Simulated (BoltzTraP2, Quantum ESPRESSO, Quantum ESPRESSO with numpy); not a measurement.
Computed results, one entry a study.

**MgS: polar coupling, polarons and model mobilities**

It takes space group F-43m (No. 216, cubic). Conventional cell: a = 5.648 Å, b = 5.648 Å, c = 5.648 Å, α = 90.00°, β = 90.00°, γ = 90.00°. Nearest to Mg lie 4 S at 2.45 Å. S has 4 Mg at 2.45 Å nearest. Farther neighbours and most contacts between anions are not listed.

```yaml
method: DFT PBEsol, scalar-relativistic, plane waves, GBRV ultrasoft pseudopotentials
program: Quantum ESPRESSO 7.5 and Quantum ESPRESSO with numpy post-processing
settings_of_one_run: cutoff 45 Ry, 6×6×6 k-mesh, fixed occupations, acoustic sum rule “simple”, q direction (1, 0, 0)
notes: The continuum model cannot tell whether a carrier traps itself on a few atoms, as holes do in many halides and oxides. Two models stand side by side: the polaron model dresses the carrier and counts polar modes alone, while the relaxation-time model keeps the bare mass and adds acoustic and impurity scattering, so their mobilities need not agree. Hellwarth’s formula also reads low where kT is well under the phonon energy, by about 3kT/2ħω. These are closed-form models on parabolic, isotropic bands, good for trends. They leave out intervalley, optical deformation and piezoelectric scattering, so where polar coupling is weak the mobilities can be several times too high, for holes up to ten times. Semilocal functionals usually give gaps that are too small, and light masses that are too light along with them. Without spin–orbit coupling the valence top is threefold; the coupling would split off one band and change the heavy-hole masses.
electron_polaron: α = 0.725, binding 38.4 meV, Hellwarth mobility (polar modes) 198 cm²/Vs at 300 K
hole_polaron: α = 2.47, binding 135 meV, Hellwarth mobility (polar modes) 6.62 cm²/Vs at 300 K
electron_mobility_model_300_k_1e17_cm_minus3: 280 cm²/Vs
hole_mobility_model_300_k_1e17_cm_minus3: 9 cm²/Vs
electron_hydrogenic_level: 73.9 meV, effective-mass donor or acceptor, conductivity mass and static constant
electron_bohr_radius: 14.4 Å
froehlich_estimate_of_the_gap_shift: -166.9 meV, zero-point, weak-coupling estimate
```

The relaxation-time mobilities include in-scattering, computed again from the inputs after a first pass without it. The electron couples weakly to the polar modes (α under 1), and a band picture holds.

Wall times in the study that this comes from, which may hold more runs than are used here (PBEsol, MgS, 2 atoms), on shared hosts:

| program | run | k-mesh | cutoff | dense mesh | hardware | runs | wall time |
| --- | --- | --- | --- | --- | --- | --- | --- |
| Quantum ESPRESSO's pw.x | SCF | 6×6×6 | 45 Ry | – | 4 MPI ranks of Arm Neoverse V2 | 6 | 2.4 to 3.8 s each |
| Quantum ESPRESSO's pw.x | cell relaxation | 6×6×6 | 45 Ry | – | 4 MPI ranks of Arm Neoverse V2 | 1 | 11 s |
| Quantum ESPRESSO's pw.x | states at fixed density | 20×20×20 | 45 Ry | 20×20×20 | 4 MPI ranks of Arm Neoverse V2 | 1 | 18 s |
| Quantum ESPRESSO's pw.x | bands at fixed density | – | 45 Ry | – | 4 MPI ranks of Arm Neoverse V2 | 8 | 1.3 to 15 s each |
| BoltzTraP2 | BoltzTraP2 interpolation and integration | – | – | 20×20×20 | 4 threads of Arm Neoverse V2 | 1 | 6 s |
| Quantum ESPRESSO's pw.x | relaxation of atoms | 6×6×6 | 45 Ry | – | 4 MPI ranks of Arm Neoverse V2 | 2 | 11 to 13 s each |
| Quantum ESPRESSO's ph.x | phonons by linear response | 6×6×6 | 45 Ry | – | 4 MPI ranks of Arm Neoverse V2 | 1 | 39 s |
| Quantum ESPRESSO's dynmat.x | zone-centre modes, IR and Raman | 6×6×6 | 45 Ry | – | 1 thread of Arm Neoverse V2 | 2 | 0.47 s each |

Each time is that of one step. Some steps read the files of earlier runs, which need not all be listed here.

[Launcher and loader lines and one remark on files are left out of these logs.]

[Logs are printed without paths, hosts, clocks, repeated set-up lines and the standing remarks that a program may print on its own settings, such as how far it seeks lower states.]

[Hosts, paths, dates, database ids (printed as entryN), source tags and the programs' standing remarks are cut or masked in the printed files.]
